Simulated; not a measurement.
# Charge state +2 of Ti_i (6-fold void) in TiO2 (Pbcn)

Aim: the structure, spin and electronic states of Ti_i (6-fold void) in TiO2 (Pbcn) with charge +2. The model is a cell of 96 host atoms with 1 Ti put in.

Calculated with an electronic-structure code; plane-wave PAW DFT, r2SCAN; relaxation and single points of a defect supercell at fixed charge in a uniform background.

**1. Starting point**

The cell holds 97 atoms: 33 Ti and 64 O. Its edges and angles: a = 9.092 Å, b = 11.028 Å, c = 9.789 Å, α = 90.0°, β = 90.0°, γ = 90.0°. It derives from TiO2 (space group Pbcn). Nearest the centre at fractional (0.000, 0.309, 0.375): Ti97 at 0.00 Å, O57 at 1.97 Å, O12 at 1.97 Å, O55 at 1.97 Å, O6 at 1.97 Å, O65 at 2.04 Å, O8 at 2.04 Å, Ti1 at 2.30 Å. The cell carries charge +2.

Known beforehand: the electronic dielectric constant, (8.12, 6.56, 7.66), and the static one, (96.87, 32.60, 88.34), computed on the host (DFPT, PBEsol, on the r2SCAN cell), and a cell off the functional's own equilibrium shifts the ionic part.

The cell's shortest repeat is 9.1 Å.

The total moment is held at 2 μB.

**2. Relaxation, r2SCAN**

Random displacements of about 0.05 Å break the site symmetry at the start, so that the relaxation can reach a distorted minimum if there is one. Forces are taken at one point at (¼, ¼, ¼). The cell holds 2 electrons fewer than the neutral one, with a uniform background that keeps it neutral on the whole. The moment is locked at 2 μB to get this spin state; other moments, where tried, are runs of their own.

File qp2_M2.relax/input.yaml:

```yaml
crystal:
  lattice:
    - [4.54609151, 0.0, 0.0]
    - [0.0, 5.51384227, 0.0]
    - [0.0, 0.0, 4.89463554]
  atoms:
    - { symbol: Ti, position: [0.5, 0.67581718, 0.75] }
    - { symbol: Ti, position: [0.0, 0.82418282, 0.25] }
    - { symbol: Ti, position: [0.5, 0.32418282, 0.25] }
    - { symbol: Ti, position: [0.0, 0.17581718, 0.75] }
    - { symbol: O, position: [0.72887119, 0.61816223, 0.08083418] }
    - { symbol: O, position: [0.22887119, 0.88183777, 0.91916582] }
    - { symbol: O, position: [0.77112881, 0.88183777, 0.58083418] }
    - { symbol: O, position: [0.27112881, 0.61816223, 0.41916582] }
    - { symbol: O, position: [0.72887119, 0.38183777, 0.58083418] }
    - { symbol: O, position: [0.22887119, 0.11816223, 0.41916582] }
    - { symbol: O, position: [0.77112881, 0.11816223, 0.08083418] }
    - { symbol: O, position: [0.27112881, 0.38183777, 0.91916582] }
  supercell: [2, 2, 2]
  defects: [{ interstitial: { symbol: Ti, position: [0.0, 0.308589, 0.375] } }]
total_charge: 2
basis:
  ecutwfc: 500
  xc_grid: 2
hamiltonian:
  xc: r2scan
  pseudopotentials: { kind: paw, paw: { folder: soft_1 } }
kpoints:
  mp_grid: { grid: [1, 1, 1], shift: [0.25, 0.25, 0.25] }
magnetization:
  spin_polarized: true
  initial_magnetization: 2
  spin_locking: { lock_magnetization: hard }
scf:
  occupations: { method: fixed }
  max_iter: 100
output:
  forces: true
  charged_corrections: { epsilon: [8.12, 6.56, 7.66], static_epsilon: [96.87, 32.6, 88.34] }
relax:
  f_tol: 0.02
  max_steps: 80
  random_displacement: { amplitude: 0.05, seed: 7651 }
checkpoint:
  write: "../qp2_M2.relax.run"
  compress: false
  write_wavefunctions: true
  write_every: 100000
```

Started as:

```bash
> dft run input.yaml --threads 32 --pin off --max-ram 56524MiB --backend cuda --events-out ev --progress --plain --runs-dir out --max-vram 78GiB
```

What it wrote:

```text
Warning: This run holds its total moment fixed (magnetization.spin_locking.lock_magnetization: hard) and mixes its density by anderson or broyden (scf.mixing.algorithm, typed or taken by auto). Slabs  [...]
Engine: dft, aarch64-unknown-linux-gnu
[...]
Pseudopotential: Ti, paw, valence charge 12, recommended cutoff 500 eV (meta_gga), soft_1/Ti.paw
Pseudopotential: O, paw, valence charge 6, recommended cutoff 500 eV (meta_gga), soft_1/O.paw
Functional definition: r2SCAN
[...]
Crystal: 97 atoms, lattice volume = 981.528 Å³
Basis set: ecut = 500 eV, 24899 PW (Γ), exchange–correlation on 144×162×144 points (8 copies of the dense FFT grid, shifted against one another)
Bands: 487, of which v1, the nominal top of the filled ones, is band 389 counted from 1 (388 counted from 0)
[...]
spin=Collinear: Resta preconditioning applied to the charge; magnetization (m = ρ↑ − ρ↓) channel mixes plain (no charge-response kernel on spin).
SCF iter   2: F=—  HF=-119203.475590 eV  |F-HF|=—  |Δ(HF+E_count)|=    8.65e0  Δρ=3.19e-2 (↑2.91e-2 ↓3.19e-2)  dr2=3.27e1  dr2_τ=1.10e0  dr2_m=6.68e-1  M=2.000 μB ∫|m|=2.605 μB  β_m=1.20  ethr=3.10e-3 [...]
[...]
SCF iter  14: F=-119205.362815 eV  HF=-119205.362814 eV  |F-HF|=1.05e-6  |Δ(HF+E_count)|=   5.78e-6  Δρ=1.30e-5 (↑1.30e-5 ↓1.29e-5)  dr2=3.47e-6  dr2_τ=9.03e-8  dr2_m=2.24e-8  M=2.000 μB ∫|m|=2.181 μB [...]
SCF 1 converged in 14 iterations: F = -119205.362815 eV  dr2 = 3.47e-6
[...]
relax step   1: F+E_penalty+E_count = -119205.36281512 eV  Δ(F+E_penalty+E_count) = +0.000e0 eV  max|allowed force component| = 8.446e0 eV/Å  Δτ_max = 0.0000 Å  (14 SCF iters, dr2 threshold 1.00e-5 eV [...]
[...]
relax step   7: F+E_penalty+E_count = -119210.87926905 eV  Δ(F+E_penalty+E_count) = -4.564e-4 eV  max|allowed force component| = 1.144e-2 eV/Å  Δτ_max = 0.0044 Å  (9 SCF iters, accepted)
[...]
SCF converged after 2 iterations
[...]
```

Run time: 13 s. Hardware: 1 × NVIDIA GB200 with 32 threads of Arm Neoverse V2, shared host; peak memory 2.8 GiB; 46 s of CPU time.

Step by step:

```tsv
step	energy less that of the first step (eV)	largest force component (eV/Å)
1	0.0000	8.4461
2	-4.4132	3.2237
3	-5.3563	0.6381
4	-5.4807	0.3633
5	-5.5138	0.0756
6	-5.5160	0.0231
7	-5.5165	0.0114
```

The atoms that moved most (Å, from the sites as typed, ahead of the random displacement, the mean shift of all atoms taken out):

```tsv
atom	dx	dy	dz	length
Ti49	-0.313	-0.019	-0.031	0.315
Ti1	0.312	-0.019	0.031	0.314
Ti4	0.001	-0.307	0.000	0.307
Ti14	0.022	0.088	0.106	0.139
Ti2	-0.021	0.088	-0.106	0.139
Ti50	-0.026	0.059	-0.103	0.122
Ti62	0.026	0.059	0.103	0.121
Ti97	0.000	-0.092	0.001	0.092
```

The largest force component ends at 0.0114 eV/Å, within the tolerance of 0.02 eV/Å. The energy fell by 5.52 eV, counted from the randomly displaced start.

Neighbours of Ti97 at the end:

```tsv
atom	distance (Å)
O12	1.932
O57	1.932
O65	1.975
O8	1.976
O55	1.987
O6	1.987
Ti1	2.615
Ti49	2.616
Ti4	2.649
```

**3. Levels and charges at this geometry**

The relaxed structure is kept and the sampling changed to a 2×2×2 shifted mesh. This run also reports how far each state near the gap is spread, and the spin density at the nuclei.

The sampling is now a 2×2×2 shifted mesh.

File qp2_M2.point/input.yaml:

```yaml
crystal:
  checkpoint: "../qp2_M2.relax.run"
  host: checkpoint
total_charge: 2
basis:
  ecutwfc: 500
  xc_grid: 2
hamiltonian:
  xc: r2scan
  pseudopotentials: { kind: paw, paw: { folder: soft_1 } }
kpoints:
  mp_grid: { grid: [2, 2, 2], shift: [0.5, 0.5, 0.5] }
magnetization:
  spin_polarized: true
  initial_magnetization: 2
  spin_locking: { lock_magnetization: hard }
scf:
  occupations: { method: fermi_dirac, width: 0.01 }
  max_iter: 100
output:
  forces: true
  eigenvalues: true
  charged_corrections:
    epsilon: [8.12, 6.56, 7.66]
    static_epsilon: [96.87, 32.6, 88.34]
    defect_position: [0.0, 0.308589, 0.375]
  eigenstates: { localisation: true }
  populations: true
  efg: {}
checkpoint:
  read: "../qp2_M2.relax.run"
  write: "../qp2_M2.point.run"
  compress: false
  write_wavefunctions: false
  write_every: 100000
```

What it wrote:

```text
[...]
crystal.checkpoint: the structure is that of <dir>, a `relax` run, at its step 7: its result, under r2scan at a charge of 2 e; 97 atoms read, 0 with a starting moment; crystal.structure_sha256 for thi [...]
[...]
Crystal: 97 atoms, lattice volume = 981.528 Å³
Basis set: ecut = 500 eV, 24899 PW (Γ), exchange–correlation on 144×162×144 points (8 copies of the dense FFT grid, shifted against one another)
[...]
SCF iter   1: F=—  HF=-119210.880510 eV  |F-HF|=—  |Δ(HF+E_count)|=         —  Δρ=2.06e-4 (↑2.06e-4 ↓6.17e-5)  dr2=6.73e-4  dr2_τ=9.53e-6  dr2_m=9.23e-5  M=2.000 μB ∫|m|=2.261 μB  β_m=1.20  ethr=2.19e [...]
[...]
SCF 1 converged in 9 iterations: F = -119210.887560 eV  dr2 = 3.49e-8
[...]
SCF converged after 9 iterations
[...]
--- Löwdin populations: 97 sites ---
[...]
spilling = 0.003182 (of n_electrons = 778.000000)
[...]
```

Wall time 12 s (1 × NVIDIA GB200 with 32 threads); peak memory 3.5 GiB; 3 min of CPU time.

Under r2SCAN at a 2×2×2 shifted mesh the largest force component on this structure is 0.04 eV/Å.

From eigenstates.tsv, first k-point; energies on the run's zero. The participation number counts the atoms that a state is spread over, of 97; bands count from 0.

```tsv
spin	band	energy (eV)	occupation	participation	largest share on	share
down	382	8.577	1.00	39.4	O29	0.06
down	383	8.582	1.00	46.3	O24	0.05
down	384	8.602	1.00	42.7	O95	0.05
down	385	8.630	1.00	39.1	O78	0.06
down	386	8.656	1.00	40.7	O42	0.04
down	387	8.713	1.00	55.6	O82	0.03
down	388	11.836	0.00	20.5	Ti97	0.13
down	389	12.043	0.00	37.6	Ti25	0.05
down	390	12.060	0.00	30.8	Ti88	0.07
down	391	12.089	0.00	34.7	Ti13	0.08
down	392	12.103	0.00	33.9	Ti52	0.07
up	384	8.601	1.00	42.6	O95	0.05
up	385	8.628	1.00	39.5	O78	0.06
up	386	8.656	1.00	40.7	O42	0.04
up	387	8.713	1.00	55.6	O82	0.03
up	388	11.168	1.00	7.9	Ti97	0.25
up	389	11.601	1.00	12.0	Ti97	0.20
up	390	12.017	0.00	42.9	Ti4	0.05
up	391	12.026	0.00	31.4	Ti40	0.08
up	392	12.055	0.00	39.2	Ti52	0.06
up	393	12.068	0.00	33.5	Ti62	0.07
up	394	12.087	0.00	31.9	Ti14	0.07
```

Under r2SCAN at the first k-point of a 2×2×2 shifted mesh, the highest filled state is spin up, spread over 12 of 97 atoms, and the lowest empty one, 0.23 eV above it, is spin down, spread over 21 of 97 atoms.

The largest moments in the atoms' spheres: Ti97 0.39, Ti4 0.31, Ti14 0.10, Ti2 0.10, Ti1 0.08, Ti49 0.08 μB.

Isotropic hyperfine couplings from the contact spin densities (Fermi contact term with core polarisation, no dipolar part), the largest:

```tsv
atom	isotope	distance from the centre (Å)	contact spin density (e/Å³)	A (MHz)
Ti97	47Ti	0.09	-0.503	9.4
Ti4	47Ti	2.74	-0.433	8.1
Ti14	47Ti	2.84	-0.141	2.6
Ti1	47Ti	2.60	-0.138	2.6
Ti49	47Ti	2.61	-0.138	2.6
Ti2	47Ti	2.83	-0.137	2.6
O9	17O	3.67	0.0438	-2.0
O60	17O	3.67	0.0434	-2.0
O69	17O	4.43	0.0253	-1.1
O24	17O	4.41	0.0249	-1.1
```

From the caveats of place-levels on the r2SCAN run of this state at a 2×2×2 shifted mesh, each cut to its opening words:

- charge +2 (2 μB): it parts from the run at its places by a charge that spreads by about 3.1 Å along one vector (1.6 Å or more is wide), by its potential at epsilon [8.12, 6.56, [...]
- charge +2 (2 μB): its displacements don't fall off away from the defect: farther atoms stand 0.019 Å off the host's places
- charge +2 (2 μB): flagged: stability check not made

**4. What came out**

| Item | Value |
| --- | --- |
| charge | +2 |
| total moment | 2.00 μB, locked in the input |
| energy over the lowest state of this charge, uncorrected | 0.14 eV |
| energy gained in the first finished relaxation of this state as set up | 5.52 eV, from the start as set up |
| largest displacement from the places given at the start | 0.32 Å |
| neighbours of Ti97 | O 1.93, O 1.93, O 1.98, O 1.98, O 1.99, O 1.99 Å |
| correction by place-levels, image charge and alignment (r2SCAN) | 0.63 eV |
| highest filled state at the first k-point | spin up, spread over 12 of 97 atoms |
| lowest empty state at the first k-point | 0.23 eV above it, spin down, spread over 21 of 97 atoms |
| largest moment in an atom's sphere | 0.39 μB on Ti97 |
| largest contact hyperfine coupling | 9.4 MHz (47Ti, Ti97) |

What this shows: At charge +2 the cell relaxes by 5.52 eV from its start (a figure that depends in part on that start) in its first finished relaxation; after the last one (r2SCAN) atoms stand up to 0.32 Å from the places given at the start; at the first k-point the highest filled state is spread over 12 of 97 atoms and the lowest empty one lies 0.23 eV above it. place-levels (r2SCAN) holds charge +2 at 0 μB (lowest) and 2 μB (0.14 eV over the lowest), and puts (+3/+2) at 2.69 eV and (+2/+1) at 2.93 eV above the valence top, with a gap of 3.05 eV. Another run of this charge, with another spin or start, lies 0.14 eV lower under r2SCAN at a 2×2×2 shifted mesh, a margin that sampling or further relaxation can turn. The energy fell by 5.516 eV from the randomly displaced start; against the sites as typed, Ti49 ends farthest off, by 0.32 Å, once the mean shift is taken out. Keep in mind: r2SCAN makes the gap too small and tends to spread out bound carriers.

[Logs are printed without paths, hosts, clocks, repeated set-up lines and the standing remarks that a program may print on its own settings, such as how far it seeks lower states.]

[Hosts, paths, dates, database ids (printed as entryN), source tags and the programs' standing remarks are cut or masked in the printed files.]

[A defect's name tells the site on which it was built; relaxed atoms can leave that site.]

[For some hosts the program warned that the k-mesh of the response run may be too coarse for force constants and the static dielectric constant; such warnings are not shown here.]
